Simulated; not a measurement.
**Band gap of Bi2WO6 (Aea2) from density functionals to GW**

Aim: the gap of Bi2WO6 (Aea2) at several levels of theory on one structure, with the time that each takes.

Calculated with an electronic-structure code; density functionals, hybrids and G0W0, plane waves, PAW.

Most raw output is cut from this account.

**1. Starting point**

Symmetry: Aea2, No. 41, orthorhombic system. Conventional cell: a = 5.487 Å, b = 16.553 Å, c = 5.493 Å, α = 90.00°, β = 90.00°, γ = 90.00°. Nearest to Bi lie 6 O at 2.19 to 2.53 Å. W has 6 O at 1.81 to 2.15 Å nearest. Nearest to O lie 1 W at 1.88 Å and 2 Bi at 2.45 to 2.49 Å. Nearest to O lie 2 W at 1.81 to 2.15 Å. Nearest to O lie 4 Bi at 2.19 to 2.53 Å. Farther neighbours and most contacts between anions are not listed.

The cell and positions are those that the Materials Project relaxed with its own functionals (PBE, PBE+U or r2SCAN), kept fixed. Spin-orbit coupling is left out unless a step names it. The default PAW set here is soft_2. Its files were made with PBE.

**2. r2SCAN on the 4×4×4 mesh**

Levels along a band path and on the mesh show where this functional puts the band edges.

This step: DFT, r2SCAN, plane waves, PAW.

Contents of input.yaml:

```yaml
crystal:
  lattice:
    - [5.48711112, 0.0, 0.0]
    - [0.0, 8.27625207, 2.74669485]
    - [0.0, -8.27625207, 2.74669485]
  atoms:
    - { symbol: Bi, position: [0.02362751, 0.71236433, 0.36571111] }
    - { symbol: Bi, position: [0.97637249, 0.36571111, 0.71236433] }
    - { symbol: Bi, position: [0.47637249, 0.21236433, 0.86571111] }
    - { symbol: Bi, position: [0.52362751, 0.86571111, 0.21236433] }
    - { symbol: W, position: [0.5, 0.50632939, 0.50632939] }
    - { symbol: W, position: [0.0, 0.00632939, 0.00632939] }
    - { symbol: O, position: [0.41903716, 0.54321996, 0.32793925] }
    - { symbol: O, position: [0.58096284, 0.32793925, 0.54321996] }
    - { symbol: O, position: [0.08096284, 0.04321996, 0.82793925] }
    - { symbol: O, position: [0.91903716, 0.82793925, 0.04321996] }
    - { symbol: O, position: [0.24442723, 0.19598959, 0.23919303] }
    - { symbol: O, position: [0.75557277, 0.23919303, 0.19598959] }
    - { symbol: O, position: [0.7622444, 0.00908548, 0.51016787] }
    - { symbol: O, position: [0.2377556, 0.51016787, 0.00908548] }
    - { symbol: O, position: [0.7377556, 0.50908548, 0.01016787] }
    - { symbol: O, position: [0.2622444, 0.01016787, 0.50908548] }
    - { symbol: O, position: [0.74442723, 0.73919303, 0.69598959] }
    - { symbol: O, position: [0.25557277, 0.69598959, 0.73919303] }
kpoints:
  mp_grid: { grid: [4, 4, 4] }
  band_path:
    path:
      - [[0.0, 0.0, 0.0], [0.0, 0.5, -0.5], [0.0, 0.27753553, -0.72246447]]
      - [[0.0, -0.27753553, -0.27753553], [0.0, 0.0, 0.0], [-0.5, 0.0, 0.0], [-0.5, -0.27753553, -0.27753553]]
      - [[-0.5, 0.27753553, -0.72246447], [-0.5, 0.5, -0.5], [0.0, 0.5, -0.5]]
      - [[0.0, 0.0, 0.0], [0.0, 0.0, -0.5], [-0.5, 0.0, -0.5], [-0.5, 0.0, 0.0], [-0.5, 0.5, -0.5]]
    npoints: 10
hamiltonian:
  xc: r2scan
scf:
  occupations: { method: fermi_dirac, width: 0.02 }
  n_extra_bands: 10
output:
  eigenvalues: true
```

The run is started by

```sh
> dft run input.yaml --threads 32 --pin off --max-ram 129024MiB --backend cuda --events-out ev --progress --plain --runs-dir out --devices 1 --max-vram 157GiB  # rebuilt from the run's record
```

Run time: 3 s. Hardware: 1 × NVIDIA GB200 with 32 threads of Arm Neoverse V2, shared host; peak memory 1.7 GiB; 31 s of CPU time.

This step gave:

* filled bands: 80
* gap: 2.260 eV
* valence top at: Y
* conduction bottom at: Y
* least direct gap: 2.260 eV

Over mesh and path the gap is 2.260 eV, direct, at k = (0.000, 0.500, -0.500).

**3. r2SCAN+SOC on the 4×4×4 mesh**

This run has two-component orbitals with spin-orbit coupling.

This step: DFT, r2SCAN with spin-orbit coupling, plane waves, PAW.

input.yaml, the sections that differ from step 2:

```yaml
kpoints:
  mp_grid: { grid: [4, 4, 4] }
  band_path:
    path:
      - [0.0, 0.0, 0.0]
      - [0.0, 0.5, -0.5]
      - [0.0, 0.27753553, -0.72246447]
      - [0.0, -0.27753553, -0.27753553]
      - [-0.5, 0.0, 0.0]
      - [-0.5, -0.27753553, -0.27753553]
      - [-0.5, 0.27753553, -0.72246447]
      - [-0.5, 0.5, -0.5]
    npoints: 1
scf:
  occupations: { method: fixed }
  n_extra_bands: 20
magnetization:
  noncollinear: true
  spin_orbit: true
# crystal, hamiltonian, output: as in step 2
```

Run time: 4.9 s. Hardware: 1 × NVIDIA GB200 with 32 threads; peak memory 2.1 GiB.

This step gave:

```yaml
gap: 2.287 eV
valence_top_at: Y
conduction_bottom_at: Y
least_direct_gap: 2.287 eV
```

Over mesh and listed points the gap is 2.287 eV, direct, at k = (0.000, 0.500, -0.500). r2SCAN+SOC against r2SCAN: 2.287 − 2.260 = +0.027 eV, with the same mesh, set of files (read in its fully relativistic form for the spin-orbit run) and cutoff, and both edges at the same k points. The spin-orbit run sees mesh and listed points alone, so its gap is an upper bound: the coupling can move an edge off these points, the more so as this crystal has no centre of inversion, and the change over the zone, its sign included where it is small, is not known.

**4. HSE06 on the 4×4×4 mesh**

HSE06 mixes in a quarter of exact exchange at short range.

This step: DFT, HSE06, plane waves, PAW.

input.yaml, as its differences from that of step 3:

```diff
@@ -38,9 +38,6 @@
 hamiltonian:
-  xc: r2scan
+  xc: hse06
 scf:
   occupations: { method: fixed }
-  n_extra_bands: 20
-magnetization:
-  noncollinear: true
-  spin_orbit: true
+  n_extra_bands: 10
 output:
```

The job ended after 22 s (1 × NVIDIA GB200 with 32 threads; peak memory 3.1 GiB).

This step gave:

* gap: 3.035 eV
* valence top at: Y
* conduction bottom at: Y
* least direct gap: 3.035 eV
* exact-exchange fraction: 0.25

Over mesh and listed points the gap is 3.035 eV, direct, at k = (0.000, 0.500, -0.500). HSE06 against r2SCAN: 3.035 − 2.260 = +0.775 eV. The runs also differ in plane-wave cutoff (500 eV and 420 eV), so how much of this comes from the functional alone is not known.

**5. HSE06+SOC on the 4×4×4 mesh**

This step: DFT, HSE06 with spin-orbit coupling, plane waves, PAW.

input.yaml, as its differences from that of step 4:

```diff
@@ -41,3 +41,6 @@
   occupations: { method: fixed }
-  n_extra_bands: 10
+  n_extra_bands: 20
+magnetization:
+  noncollinear: true
+  spin_orbit: true
 output:
```

The job ended after 83 s (1 × NVIDIA GB200 with 32 threads; peak memory 9.5 GiB).

Numbers from this step:

| Quantity | Value |
| --- | --- |
| gap | 3.067 eV |
| valence top at | Y |
| conduction bottom at | Y |
| least direct gap | 3.067 eV |
| exact-exchange fraction | 0.25 |

Over mesh and listed points the gap is 3.067 eV, direct, at k = (0.000, 0.500, -0.500). HSE06+SOC against HSE06: 3.067 − 3.035 = +0.032 eV, with the same mesh, set of files (read in its fully relativistic form for the spin-orbit run) and cutoff, and both edges at the same k points. The spin-orbit run sees mesh and listed points alone, so its gap is an upper bound: the coupling can move an edge off these points, the more so as this crystal has no centre of inversion, and the change over the zone, its sign included where it is small, is not known.

**6. G0W0@r2SCAN, 4×4×4 mesh, 1483 empty bands, screening to 190 eV, hard PAW files**

G0W0 replaces the xc potential by a self-energy built once from the orbitals of the start. Levels are corrected in the window of bands that the input names, at points of the mesh.

This step: G0W0 on r2SCAN, plane waves, PAW.

input.yaml, as its differences from that of step 5:

```diff
@@ -26,22 +26,12 @@
   mp_grid: { grid: [4, 4, 4] }
-  band_path:
-    path:
-      - [0.0, 0.0, 0.0]
-      - [0.0, 0.5, -0.5]
-      - [0.0, 0.27753553, -0.72246447]
-      - [0.0, -0.27753553, -0.27753553]
-      - [-0.5, 0.0, 0.0]
-      - [-0.5, -0.27753553, -0.27753553]
-      - [-0.5, 0.27753553, -0.72246447]
-      - [-0.5, 0.5, -0.5]
-    npoints: 1
 hamiltonian:
-  xc: hse06
+  xc: r2scan
+  pseudopotentials: { kind: paw, source: dft }
 scf:
   occupations: { method: fixed }
-  n_extra_bands: 20
-magnetization:
-  noncollinear: true
-  spin_orbit: true
-output:
-  eigenvalues: true
+gw:
+  n_empty_bands: 1483
+  ecut_chi: 190.0
+  qp_bands: [v4, c4]
+  qp_kpoints: band_edges
+  screening: { model: contour_deformation }
```

Wall time 9.5 min (1 × NVIDIA GB200 with 32 threads); peak memory 28 GiB.

This step gave:

| Quantity | Value |
| --- | --- |
| bands summed | 1593 |
| RPA ε∞ on this mesh (eigenvalues) | 5.231, 5.398, 5.435 |
| plane waves in the screening matrix | 1493 |
| G0W0 gap over the corrected points | 3.238 eV |
| k of the valence top | 0, -0.5, -0.5 |
| k of the conduction bottom | 0, -0.5, -0.5 |
| starting gap on the mesh | 2.269 eV |
| Z at the valence top | 0.7527 |
| Z at the conduction bottom | 0.7835 |
| least direct G0W0 gap over the corrected points | 3.238 eV |

Over all 21 irreducible mesh points the G0W0 gap is 3.238 eV, direct, at k = (0.000, -0.500, -0.500). The r2SCAN gap of this run on the mesh is 2.269 eV. The two states that bound the G0W0 gap lie that far apart at the start, so the correction of the gap is 3.238 − 2.269 = +0.969 eV.

**7. Gap and time by level**

Each gap is the least one over the points named; times are wall times on shared hosts, not benchmarks. A G0W0 time includes the run's own self-consistent start. Runs with listed points see these and the mesh alone, so an edge that moves elsewhere is missed. Rows marked * are further runs, not shown as steps, whose inputs differ from the G0W0 step on the same start in the columns given; solver thresholds can differ too. Symmetry makes (0.000, 0.500, -0.500) and (0.000, -0.500, -0.500) one point.

```tsv
level	mesh	files, cutoff	bands summed, screening	points	gap (eV)	valence top	conduction bottom	least direct gap (eV)	time
r2SCAN	4×4×4	soft_2 PAW, 500 eV	-	mesh and path	2.260	(0.000, 0.500, -0.500)	(0.000, 0.500, -0.500)	2.260	3 s
r2SCAN+SOC	4×4×4	soft_2 PAW, 500 eV	-	mesh and listed points	2.287	(0.000, 0.500, -0.500)	(0.000, 0.500, -0.500)	2.287	4.9 s
HSE06	4×4×4	soft_2 PAW, 420 eV	-	mesh and listed points	3.035	(0.000, 0.500, -0.500)	(0.000, 0.500, -0.500)	3.035	22 s
HSE06+SOC	4×4×4	soft_2 PAW, 420 eV	-	mesh and listed points	3.067	(0.000, 0.500, -0.500)	(0.000, 0.500, -0.500)	3.067	83 s
G0W0@r2SCAN*	4×4×4	hard PAW, 1050 eV	854, 120 eV	all 21 irreducible mesh points	3.204	(0.000, -0.500, -0.500)	(0.000, -0.500, -0.500)	3.204	3.9 min
G0W0@r2SCAN	4×4×4	hard PAW, 1050 eV	1593, 190 eV	all 21 irreducible mesh points	3.238	(0.000, -0.500, -0.500)	(0.000, -0.500, -0.500)	3.238	9.5 min
```

**8. Outcome**

```yaml
r2scan_over_mesh_and_path: 2.260 eV
r2scan_soc_over_mesh_and_listed_points: 2.287 eV
hse06_over_mesh_and_listed_points: 3.035 eV
hse06_soc_over_mesh_and_listed_points: 3.067 eV
g0w0_r2scan_1593_bands_4x4x4_over_all_21_irreducible_mesh_points: 3.238 eV
known_limits: finite bands, screening cutoff and k mesh; no spin-orbit coupling in G0W0
```

**Reading.** The rows run from 2.260 eV (r2SCAN) to 3.238 eV (G0W0@r2SCAN (1593 bands, 4×4×4)). They differ in files, plane-wave cutoff, bands and screening cutoff of G0W0 and the points over which the gap was sought as well as in level, so only pairs that share these are like for like. r2SCAN+SOC against r2SCAN: 2.287 − 2.260 = +0.027 eV, with the same mesh, set of files (read in its fully relativistic form for the spin-orbit run) and cutoff, and both edges at the same k points. The spin-orbit run sees mesh and listed points alone, so its gap is an upper bound: the coupling can move an edge off these points, the more so as this crystal has no centre of inversion, and the change over the zone, its sign included where it is small, is not known. HSE06+SOC against HSE06: 3.067 − 3.035 = +0.032 eV, with the same mesh, set of files (read in its fully relativistic form for the spin-orbit run) and cutoff, and both edges at the same k points. The spin-orbit run sees mesh and listed points alone, so its gap is an upper bound: the coupling can move an edge off these points, the more so as this crystal has no centre of inversion, and the change over the zone, its sign included where it is small, is not known. G0W0@r2SCAN (1593 bands, 4×4×4) moves the gap of its own start on the mesh by 3.238 − 2.269 = +0.969 eV, between the same two levels. Both edges that r2SCAN shows over mesh and path lie at k points where levels were corrected. Levels at other points were not corrected, so a lower G0W0 gap elsewhere in the zone is not ruled out. What spin-orbit coupling does to the G0W0 levels was not computed, so no sum with the G0W0 gap is formed. For G0W0@r2SCAN: from 854 bands and 120 eV to 1593 bands and 190 eV the gap moves by 3.238 − 3.204 = +0.034 eV; bands and screening cutoff rise together, so their parts are not told apart. Two runs can't test a law of convergence, so the limit is not known. The G0W0 runs are scalar-relativistic. No pair of G0W0 runs that differ in the mesh alone is shown (4×4×4 is a supercell whose nearest images lie 22 Å apart), so the error from the mesh is not known here. G0W0 is shown with one set of atomic data (hard PAW), so the error from the files is not known here. Failed or unusable runs of this series, left out of the table: G0W0@HSE06 (4×4×4 mesh, hard PAW files, 930 eV, 1483 empty bands) reached its time limit after 15 min; G0W0@PBE0 (4×4×4 mesh, hard PAW files, 930 eV, 1483 empty bands) reached its time limit after 11 min.

[Paths, hosts, dates, memory and timing lines, banners, echoed tables and standing remarks are left out of the program output.]

[Logs are printed without paths, hosts, clocks, repeated set-up lines and the standing remarks that a program may print on its own settings, such as how far it seeks lower states.]

[Runs of the session that timed out or met a known fault of the program may be left out.]

[Cells called generated may have been cut or substituted from an entry of the Crystallography Open Database or the Materials Project.]

[Hosts, paths, dates, database ids (printed as entryN), source tags and the programs' standing remarks are cut or masked in the printed files.]

[Where an RPA ε∞ is given, it is that of the G0W0 mesh and is not shown converged in it. Names of k-points follow the symmetry that the program found, which can be lower than the space group named. Band edges on a path are those of the sampled points; other points can move an edge, and change direct to indirect where valleys lie close.]

[Hybrid gaps are those of their k-mesh and are not shown converged in it.]
